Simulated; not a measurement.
Rows from a G0W0 calculation on ReS2 (layers cut from the bulk crystal) (G0W0 on PBE, plane waves, PAW; PAW set soft_1; 6×6×1 mesh, 744 empty bands, screening to 45 eV, PAW set soft_1 files), in eV. Spin-orbit coupling is left out.

| row | k | band | start | Σx | Σc at the solution | Vxc |
| --- | --- | --- | --- | --- | --- | --- |
| A | Γ | v1 | -5.793 | -21.262 | 1.484 | -19.869 |
| B | Γ | c2 | -3.727 | -16.143 | -3.038 | -20.133 |
| C | (0.167, 0.167, 0.000) | c1 | -4.149 | -16.282 | -2.766 | -19.945 |
| D | (0.167, 0.167, 0.000) | c2 | -3.850 | -17.057 | -3.060 | -21.081 |
| E | Γ | c1 | -4.324 | -15.837 | -2.640 | -19.356 |
| F | (0.167, 0.167, 0.000) | v1 | -5.778 | -21.276 | 1.614 | -19.753 |

Question: Give the quasiparticle energies and the shift of each level.

The quasiparticle equation reads E = start + Σx + Σc(E) − Vxc.

```
row  E (eV)  shift (eV)
  A  -5.702      +0.091
  B  -2.775      +0.952
  C  -3.253      +0.897
  D  -2.886      +0.964
  E  -3.445      +0.878
  F  -5.688      +0.090
```

The gap over the computed points goes from 1.45 eV to 2.24 eV.

Limits: not at the basis limit; no spin polarisation; d states lean on the start; no spin-orbit coupling.

Measured cost: 4.9 min on 1 × NVIDIA H100 80GB HBM3 (shared by up to 6 runs) with 3 threads of AMD EPYC 7R13 (Zen 3), shared host (G0W0, PBE, ReS2, 12 atoms, k-mesh 6×6×1, cutoff 420 eV, 744 empty bands, screening cutoff 45 eV, contour deformation).

[Paths, hosts, dates, memory and timing lines, banners, echoed tables and standing remarks are left out of the program output.]

[Logs are printed without paths, hosts, clocks, repeated set-up lines and the standing remarks that a program may print on its own settings, such as how far it seeks lower states.]

[Runs of the session that timed out or met a known fault of the program may be left out.]

[Cells called generated may have been cut or substituted from an entry of the Crystallography Open Database or the Materials Project.]

[Hosts, paths, dates, database ids (printed as entryN), source tags and the programs' standing remarks are cut or masked in the printed files.]
